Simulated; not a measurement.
**ZrO2 (Pca2_1): Ti_Zr, q = 0**

Aim: the structure, spin and electronic states of Ti_Zr in ZrO2 (Pca2_1) with charge 0. The model is a cell of 96 host atoms with 1 Zr taken out and 1 Ti put in.

Main program and level: unnamed code; plane-wave PAW DFT, PBEsol; relaxation and single points of a defect supercell.

### 1. Starting point

The cell holds 96 atoms: 31 Zr, 64 O and 1 Ti. Its edges and angles: a = 10.514 Å, b = 11.386 Å, c = 10.141 Å, α = 90.0°, β = 90.0°, γ = 62.5°. It derives from ZrO2 (space group Pca2_1). Nearest the centre at fractional (0.551, 0.366, 0.624): Ti79 at 0.00 Å, O93 at 2.03 Å, O87 at 2.13 Å, O95 at 2.13 Å, O42 at 2.15 Å, O36 at 2.15 Å, O92 at 2.24 Å, O34 at 2.25 Å.

Known beforehand: the electronic dielectric constant, (5.41, 5.73, 5.43), and the static one, (22.67, 29.02, 27.41), computed on the host (DFPT, PBEsol).

The cell's shortest repeat is 10.1 Å.

### 2. Geometry, PBEsol

Each atom starts 0.05 Å or so off its site in a random direction. Forces are taken at one point at (¼, ¼, ¼).

Input file q0.relax/input.yaml:

```yaml
crystal:
  lattice:
    - [10.51374464, 0.0, 0.0]
    - [5.25687232, 10.1001496, 0.0]
    - [0.0, 0.0, 10.14110943]
  atoms:
    - { symbol: Zr, position: [0.08243083, 0.86641349, 0.37366261] }
    - { symbol: Zr, position: [0.33243083, 0.36641349, 0.37366261] }
[... 1 atom line left out ...]
    - { symbol: Zr, position: [0.44884432, 0.63358651, 0.37366261] }
[... 5 atom lines left out ...]
    - { symbol: O, position: [0.5004575, 0.23094175, 0.25003859] }
[... 1 atom line left out ...]
    - { symbol: O, position: [0.45105873, 0.46502243, 0.30429929] }
    - { symbol: O, position: [0.16608115, 0.53497757, 0.30429929] }
[... 4 atom lines left out ...]
    - { symbol: O, position: [0.33391885, 0.46502243, 0.05429929] }
[... 7 atom lines left out ...]
    - { symbol: Zr, position: [0.33243083, 0.36641349, 0.87366261] }
[... 1 atom line left out ...]
    - { symbol: Zr, position: [0.44884432, 0.63358651, 0.87366261] }
    - { symbol: Zr, position: [0.16756917, 0.63358651, 0.62366261] }
    - { symbol: Zr, position: [0.41756917, 0.13358651, 0.62366261] }
[... 2 atom lines left out ...]
    - { symbol: O, position: [0.2504575, 0.73094175, 0.75003859] }
    - { symbol: O, position: [0.5004575, 0.23094175, 0.75003859] }
[... 1 atom line left out ...]
    - { symbol: O, position: [0.45105873, 0.46502243, 0.80429929] }
    - { symbol: O, position: [0.16608115, 0.53497757, 0.80429929] }
[... 1 atom line left out ...]
    - { symbol: O, position: [0.23139925, 0.26905825, 0.75003859] }
    - { symbol: O, position: [0.48139925, 0.76905825, 0.75003859] }
[... 1 atom line left out ...]
    - { symbol: O, position: [0.33391885, 0.46502243, 0.55429929] }
[... 1 atom line left out ...]
    - { symbol: O, position: [0.2495425, 0.26905825, 0.50003859] }
    - { symbol: O, position: [0.04894127, 0.53497757, 0.55429929] }
[... 1 atom line left out ...]
    - { symbol: O, position: [0.01860075, 0.23094175, 0.50003859] }
    - { symbol: O, position: [0.26860075, 0.73094175, 0.50003859] }
[... 1 atom line left out ...]
    - { symbol: Zr, position: [0.83243083, 0.36641349, 0.37366261] }
    - { symbol: Zr, position: [0.69884432, 0.13358651, 0.37366261] }
[... 9 atom lines left out ...]
    - { symbol: O, position: [0.66608115, 0.53497757, 0.30429929] }
[... 1 atom line left out ...]
    - { symbol: O, position: [0.73139925, 0.26905825, 0.25003859] }
[... 4 atom lines left out ...]
    - { symbol: O, position: [0.7495425, 0.26905825, 3.859e-05] }
    - { symbol: O, position: [0.54894127, 0.53497757, 0.05429929] }
[... 1 atom line left out ...]
    - { symbol: O, position: [0.51860075, 0.23094175, 3.859e-05] }
[... 2 atom lines left out ...]
    - { symbol: Zr, position: [0.83243083, 0.36641349, 0.87366261] }
    - { symbol: Zr, position: [0.69884432, 0.13358651, 0.87366261] }
[... 1 atom line left out ...]
    - { symbol: Zr, position: [0.66756917, 0.63358651, 0.62366261] }
    - { symbol: Zr, position: [0.91756917, 0.13358651, 0.62366261] }
    - { symbol: Ti, position: [0.55115568, 0.36641349, 0.62366261] }
[... 2 atom lines left out ...]
    - { symbol: O, position: [1.0004575, 0.23094175, 0.75003859] }
    - { symbol: O, position: [0.70105873, 0.96502243, 0.80429929] }
[... 1 atom line left out ...]
    - { symbol: O, position: [0.66608115, 0.53497757, 0.80429929] }
    - { symbol: O, position: [0.91608115, 0.03497757, 0.80429929] }
    - { symbol: O, position: [0.73139925, 0.26905825, 0.75003859] }
[... 1 atom line left out ...]
    - { symbol: O, position: [0.58391885, 0.96502243, 0.55429929] }
    - { symbol: O, position: [0.83391885, 0.46502243, 0.55429929] }
    - { symbol: O, position: [0.4995425, 0.76905825, 0.50003859] }
    - { symbol: O, position: [0.7495425, 0.26905825, 0.50003859] }
    - { symbol: O, position: [0.54894127, 0.53497757, 0.55429929] }
    - { symbol: O, position: [0.79894127, 0.03497757, 0.55429929] }
    - { symbol: O, position: [0.51860075, 0.23094175, 0.50003859] }
    - { symbol: O, position: [0.76860075, 0.73094175, 0.50003859] }
  host:
    repeats: [2, 1, 2]
    atoms:
      - { symbol: Zr, position: [0.16486166, 0.86641349, 0.74732522] }
      - { symbol: Zr, position: [0.66486166, 0.36641349, 0.74732522] }
      # ... 22 more atoms of the perfect host
basis:
  ecutwfc: 420
  xc_grid: 2
hamiltonian:
  xc: pbesol
  pseudopotentials: { kind: paw, paw: { folder: soft_1 }, xc_functional: pbe }
kpoints:
  mp_grid: { grid: [1, 1, 1], shift: [0.25, 0.25, 0.25] }
scf:
  occupations: { method: fixed }
  max_iter: 80
output:
  forces: true
  charged_corrections:
    epsilon: [5.41, 5.73, 5.43]
    static_epsilon: [22.67, 29.02, 27.41]
    defect_position: [0.551156, 0.366413, 0.623663]
relax:
  f_tol: 0.02
  max_steps: 80
  random_displacement: { amplitude: 0.05, seed: 1677 }
checkpoint:
  write: "../q0.relax.run"
  compress: false
  write_wavefunctions: true
  write_every: 100000
```

Launch:

```sh
dft run input.yaml --threads 8 --pin off --max-ram 22609MiB --backend cpu --events-out ev --progress --plain --runs-dir out
```

Numbers of over 12 decimals in the logs are rounded to 6 here.

Log:

```text
[... repeated set-up lines and file paths are left out, and long positions are rounded to six places ...]
Engine: dft, aarch64-unknown-linux-gnu
Pseudopotentials: kind: paw
Pseudopotential: Zr, paw, valence charge 12, recommended cutoff 420 eV (normal), soft_1/Zr.paw
Pseudopotential: O, paw, valence charge 6, recommended cutoff 420 eV (normal), soft_1/O.paw
Pseudopotential: Ti, paw, valence charge 12, recommended cutoff 420 eV (normal), soft_1/Ti.paw
Functional definition: PBEsol
  exchange = pbesol_x
  correlation = pbesol_c
Crystal: 96 atoms, lattice volume = 1076.888 Å³
Basis set: ecut = 420 eV, 21045 PW (Γ), exchange–correlation on 144×160×144 points (8 copies of the dense FFT grid, shifted against one another)
Bands: 480, of which v1, the nominal top of the filled ones, is band 384 counted from 1 (383 counted from 0)
Symmetry: 1 space group operations
k-points: 1
Non-local potential: Zr, projectors of the file, l = 0: 3, l = 1: 2, l = 2: 2, l = 3: 1
Non-local potential: O, projectors of the file, l = 0: 2, l = 1: 2, l = 2: 1
Non-local potential: Ti, projectors of the file, l = 0: 3, l = 1: 2, l = 2: 3, l = 3: 1
PAW form: soft (Blöchl's): semilocal exchange-correlation on the pseudo side does not see the compensation charge
PAW frozen core: Zr, regenerated for the run's functional, and the local potential with it (the file was generated under x = pbe(κ = 0.804, μ = 0.219515), c = pbe(β = 0.066725))
PAW frozen core: O, regenerated for the run's functional, and the local potential with it (the file was generated under x = pbe(κ = 0.804, μ = 0.219515), c = pbe(β = 0.066725))
PAW frozen core: Ti, regenerated for the run's functional, and the local potential with it (the file was generated under x = pbe(κ = 0.804, μ = 0.219515), c = pbe(β = 0.066725))
PAW one-centre angular grid: Zr, 590 points (default); XC on 64 Gauss nodes
PAW one-centre angular grid: O, 110 points (default); XC on 64 Gauss nodes
PAW one-centre angular grid: Ti, 590 points (default); XC on 64 Gauss nodes
Initial density: superposition of atomic densities (chi_scale 0.1, normalization cell, long waves kept (reshape's long-wave potential 0.14 eV rms))
Initial wavefunctions: pseudopotential atomic-orbital guess
Functional: x = pbesol(κ = 0.804, μ = 0.123457), c = pbesol(β = 0.046)
SCF iter   1: F=—  HF=-166528.126017 eV  |F-HF|=—  |Δ(HF+E_count)|=         —  Δρ=5.41e-2  dr2=2.99e1  ethr=3.10e-3  ⟨swp⟩=4.0  Hψ=1308  notcnv=0  defer=90
preconditioner: auto → Resta (q_TF=auto, 2.579 Å⁻¹)  ε∞=4.3  [insulator: Δε(μ)=3.435 eV  Ē_g=16.573 eV  n_scr=328 (ndim 8)  ℏωp=29.9 eV  f_vac=0.000  ε∞_Penn≈4.3]
SCF iter   2: F=—  HF=-166525.895690 eV  |F-HF|=—  |Δ(HF+E_count)|=    2.23e0  Δρ=3.22e-2  dr2=8.40e0  ethr=3.10e-3  ⟨swp⟩=3.0  Hψ=871  notcnv=0  defer=94
SCF iter   3: F=—  HF=-166526.129997 eV  |F-HF|=—  |Δ(HF+E_count)|=   2.34e-1  Δρ=1.95e-2  dr2=5.58e0  ethr=1.09e-3  ⟨swp⟩=4.0  Hψ=1298  notcnv=0  defer=94
SCF iter   4: F=—  HF=-166525.253161 eV  |F-HF|=—  |Δ(HF+E_count)|=   8.77e-1  Δρ=5.28e-3  dr2=2.74e-1  ethr=7.27e-4  ⟨swp⟩=3.0  Hψ=1294  notcnv=0  defer=94
SCF iter   5: F=—  HF=-166525.256067 eV  |F-HF|=—  |Δ(HF+E_count)|=   2.91e-3  Δρ=2.40e-3  dr2=4.79e-2  ethr=3.57e-5  ⟨swp⟩=3.0  Hψ=635  notcnv=0  defer=94
SCF iter   6: F=—  HF=-166525.278731 eV  |F-HF|=—  |Δ(HF+E_count)|=   2.27e-2  Δρ=1.08e-3  dr2=1.68e-2  ethr=6.24e-6  ⟨swp⟩=3.0  Hψ=777  notcnv=0  defer=94
SCF iter   7: F=—  HF=-166525.278832 eV  |F-HF|=—  |Δ(HF+E_count)|=   1.01e-4  Δρ=3.84e-4  dr2=1.92e-3  ethr=2.18e-6  ⟨swp⟩=2.0  Hψ=775  notcnv=0  defer=94
SCF iter   8: F=—  HF=-166525.281296 eV  |F-HF|=—  |Δ(HF+E_count)|=   2.46e-3  Δρ=2.60e-4  dr2=1.08e-3  ethr=2.50e-7  ⟨swp⟩=2.0  Hψ=866  notcnv=0  defer=94
SCF iter   9: F=—  HF=-166525.281201 eV  |F-HF|=—  |Δ(HF+E_count)|=   9.50e-5  Δρ=1.35e-4  dr2=3.13e-4  ethr=1.40e-7  ⟨swp⟩=2.0  Hψ=743  notcnv=0  defer=94
SCF iter  10: F=-166525.281164 eV  HF=-166525.281165 eV  |F-HF|=8.05e-7  |Δ(HF+E_count)|=   3.60e-5  Δρ=1.47e-5  dr2=2.70e-6  ethr=1.30e-9  ⟨swp⟩=2.0  Hψ=1643  notcnv=0
SCF 1 converged in 10 iterations: F = -166525.281164 eV  dr2 = 2.70e-6
  greatest PAW one-centre occupation: 0.999 electrons in one spin orbital (limit 2), on the Ti atom at site 78 (counted from 0), in its partial waves of l = 0
relax step   1: F+E_penalty+E_count = -166525.28116447 eV  Δ(F+E_penalty+E_count) = +0.000e0 eV  max|allowed force component| = 2.221e0 eV/Å  Δτ_max = 0.0000 Å  (10 SCF iters, dr2 threshold 1.00e-5 eV, accepted)
[... the SCF cycles and remarks between the steps are left out from here to the last step ...]
relax step   2: F+E_penalty+E_count = -166526.90862497 eV  Δ(F+E_penalty+E_count) = -1.627e0 eV  max|allowed force component| = 7.299e-1 eV/Å  Δτ_max = 0.1524 Å  (7 SCF iters, dr2 threshold 1.00e-4 eV, accepted)
relax step   3: F+E_penalty+E_count = -166527.40453830 eV  Δ(F+E_penalty+E_count) = -4.959e-1 eV  max|allowed force component| = 4.735e-1 eV/Å  Δτ_max = 0.0450 Å  (6 SCF iters, dr2 threshold 3.33e-5 eV, accepted)
relax step   4: F+E_penalty+E_count = -166527.61137006 eV  Δ(F+E_penalty+E_count) = -2.068e-1 eV  max|allowed force component| = 1.979e-1 eV/Å  Δτ_max = 0.0812 Å  (6 SCF iters, dr2 threshold 2.42e-5 eV, accepted)
relax step   5: F+E_penalty+E_count = -166527.63543746 eV  Δ(F+E_penalty+E_count) = -2.407e-2 eV  max|allowed force component| = 1.093e-1 eV/Å  Δτ_max = 0.0467 Å  (6 SCF iters, dr2 threshold 6.83e-6 eV, accepted)
relax step   6: F+E_penalty+E_count = -166527.64138310 eV  Δ(F+E_penalty+E_count) = -5.946e-3 eV  max|allowed force component| = 5.594e-2 eV/Å  Δτ_max = 0.0412 Å  (6 SCF iters, dr2 threshold 2.08e-6 eV, accepted)
relax step   7: F+E_penalty+E_count = -166527.64225753 eV  Δ(F+E_penalty+E_count) = -8.744e-4 eV  max|allowed force component| = 8.207e-3 eV/Å  Δτ_max = 0.0068 Å  (6 SCF iters, dr2 threshold 8.20e-7 eV, accepted)
iter 1 solved again at ethr=8.15e-12 eV; its pass at ethr=3.10e-3 eV (dr2=6.26e-8 eV) is discarded
SCF iter   1: F=—  HF=-166527.642824 eV  |F-HF|=—  |Δ(HF+E_count)|=         —  Δρ=2.91e-6  dr2=6.26e-8  ethr=8.15e-12  ⟨swp⟩=1.0  Hψ=1165  notcnv=0  defer=91
SCF iter   2: F=—  HF=-166527.642258 eV  |F-HF|=—  |Δ(HF+E_count)|=   5.66e-4  Δρ=1.73e-6  dr2=2.43e-8  ethr=8.15e-12  ⟨swp⟩=3.0  Hψ=1252  notcnv=0
SCF iter   3: F=-166527.642258 eV  HF=-166527.642258 eV  |F-HF|=9.90e-9  |Δ(HF+E_count)|=   1.27e-8  Δρ=1.26e-6  dr2=1.48e-8  ethr=3.17e-12  ⟨swp⟩=2.0  Hψ=1130  notcnv=0
SCF 8 converged in 3 iterations: F = -166527.642258 eV  dr2 = 1.48e-8
relax step   8: F+E_penalty+E_count = -166527.64225754 eV  Δ(F+E_penalty+E_count) = -4.249e-9 eV  max|allowed force component| = 8.205e-3 eV/Å  Δτ_max = 0.0000 Å  (3 SCF iters, accepted)
NSCF: frozen V_eff on 1 k-points
the band table was solved once a step of the walk had ended and its energy, with any forces and stress, was formed, with the checks that follow a solve (1912 applications of the Hamiltonian). They found nothing against the state; [...]
SCF converged after 3 iterations
Free energy (F): -166527.642258 eV
Harris-Foulkes:  -166527.642258 eV  (|F-HF|=9.90e-9)
Internal energy: -166527.642258 eV  (E = F + TS)
E sigma→0 (E₀):  -166527.642258 eV
Fermi energy:    10.926179 eV
--- Per-component energies (eV) ---
  E_band       = -2556.279330
  E_kinetic    = 20905.296388
  E_local      = -37191.061040  (includes V_loc(G=0)·N_el)
  E_nonlocal   = 5703.387390
  E_hartree    = 12788.409523
  E_xc         = -9460.921803
  E_vxc        = -11680.874622  (∫ρ·V_xc dr)
  E_paw        = -101242.267079  (= ΣΔE_a)
  E_vpaw       = -5869.890219  (= ΣTr[D̂ρ^β])
  E_aug_tail   = 0.048828  (compensation charges beyond the density's cutoff)
  E_ewald      = -58038.069627
  E_core_change = 7.535162  (= ΣΔE_core)
  E_smearing   = -0.000000  (= −TS)
  E_closure    = -0.000000  (closes the sum)
  Σ components = -166527.642258   (vs F -166527.642258, Δ=0.00e0)
--- Forces (eV/Å), atoms counted from 1 ---
  atom   1  Zr     0.00156076    -0.00148021     0.00077479
  atom   2  Zr    -0.00044047    -0.00000511     0.00078897
  [... 23 atoms left out ...]
  atom  26  Zr    -0.00320451     0.00071198    -0.00114287
  [... 7 atoms left out ...]
  atom  34  O     -0.00032472    -0.00076399     0.00256990
  [... 1 atom left out ...]
  atom  36  O     -0.00079315     0.00143738    -0.00086202
  [... 5 atoms left out ...]
  atom  42  O     -0.00255514     0.00398819    -0.00286313
  [... 36 atoms left out ...]
  atom  79  Ti    -0.00310977    -0.00518324     0.00362374
  [... 5 atoms left out ...]
  atom  85  O      0.00127940    -0.00269947    -0.00038181
  [... 1 atom left out ...]
  atom  87  O      0.00566113     0.00300154    -0.00314840
  [... 4 atoms left out ...]
  atom  92  O      0.00717911     0.00094461    -0.00820463
  atom  93  O      0.00096651    -0.00240704     0.00192929
  [... 1 atom left out ...]
  atom  95  O      0.00022413    -0.00065165     0.00024851
  [... 1 atom left out ...]
  max |Σ_I F_I| component: 1.23e-5 eV/Å
--- Band table (eV) ---
  k-point 0: bands = ["-45.2976", "-36.4041", "-36.3847", "-36.3698", [... 472 left out ...] "17.7610", "17.7931", "17.8308", "17.8860"]
--- Relaxed structure (8 steps of the walk, 8 accepted, 0 SCFs on fresh bases) ---
  F+E_penalty+E_count = -166527.64225754 eV   max|allowed force component| = 8.205e-3 eV/Å
  atoms:
    - { symbol: Zr, position: [0.081590, 0.867111, 0.374223] }
    - { symbol: Zr, position: [0.334334, 0.366741, 0.377140] }
    [... 23 atoms left out ...]
    - { symbol: Zr, position: [0.332666, 0.365898, 0.872418] }
    [... 7 atoms left out ...]
    - { symbol: O, position: [0.498943, 0.232321, 0.750565] }
    [... 1 atom left out ...]
    - { symbol: O, position: [0.453141, 0.464040, 0.795082] }
    [... 5 atoms left out ...]
    - { symbol: O, position: [0.338569, 0.463013, 0.558554] }
    [... 36 atoms left out ...]
    - { symbol: Ti, position: [0.543772, 0.372448, 0.626662] }
    [... 5 atoms left out ...]
    - { symbol: O, position: [0.665931, 0.537216, 0.807356] }
    [... 1 atom left out ...]
    - { symbol: O, position: [0.722281, 0.274749, 0.742449] }
    [... 4 atoms left out ...]
    - { symbol: O, position: [0.755237, 0.265353, 0.496605] }
    - { symbol: O, position: [0.553649, 0.519381, 0.558918] }
    [... 1 atom left out ...]
    - { symbol: O, position: [0.522933, 0.238783, 0.506067] }
    [... 1 atom left out ...]
```

Wall time 2.3 min (8 threads of Arm Neoverse V2, shared host); peak memory 3.1 GiB; 17 min of CPU time.

The steps of the relaxation:

| step | energy less that of the first step (eV) | largest force component (eV/Å) |
| --- | --- | --- |
| 1 | 0.0000 | 2.2209 |
| 2 | -1.6275 | 0.7299 |
| 3 | -2.1234 | 0.4735 |
| 4 | -2.3302 | 0.1979 |
| 5 | -2.3543 | 0.1093 |
| 6 | -2.3602 | 0.0559 |
| 7 | -2.3611 | 0.0082 |
| 8 | -2.3611 | 0.0082 |

The atoms that moved most (Å, from the sites as typed, ahead of the random displacement, the mean shift of all atoms taken out):

| atom | dx | dy | dz | length |
| --- | --- | --- | --- | --- |
| O93 | -0.034 | -0.155 | 0.047 | 0.165 |
| O95 | 0.086 | 0.082 | 0.061 | 0.134 |
| O87 | -0.067 | 0.060 | -0.077 | 0.118 |
| O36 | 0.016 | -0.007 | -0.093 | 0.095 |
| Ti79 | -0.047 | 0.064 | 0.031 | 0.085 |
| O91 | 0.006 | -0.078 | 0.020 | 0.080 |
| O92 | 0.039 | -0.035 | -0.035 | 0.063 |
| O18 | 0.021 | 0.025 | -0.052 | 0.061 |

The largest force component ends at 0.0082 eV/Å, within the tolerance of 0.02 eV/Å. The energy fell by 2.36 eV, counted from the randomly displaced start.

Neighbours of Ti79 at the end:

| atom | distance (Å) |
| --- | --- |
| O93 | 1.855 |
| O36 | 1.999 |
| O42 | 2.035 |
| O95 | 2.042 |
| O87 | 2.052 |
| O34 | 2.245 |
| O92 | 2.380 |
| O85 | 3.279 |

[end of part 1 of 3]

[Logs are printed without paths, hosts, clocks, repeated set-up lines and the standing remarks that a program may print on its own settings, such as how far it seeks lower states.]

[Hosts, paths, dates, database ids (printed as entryN), source tags and the programs' standing remarks are cut or masked in the printed files.]

[A defect's name tells the site on which it was built; relaxed atoms can leave that site.]

[For some hosts the program warned that the k-mesh of the response run may be too coarse for force constants and the static dielectric constant; such warnings are not shown here.]
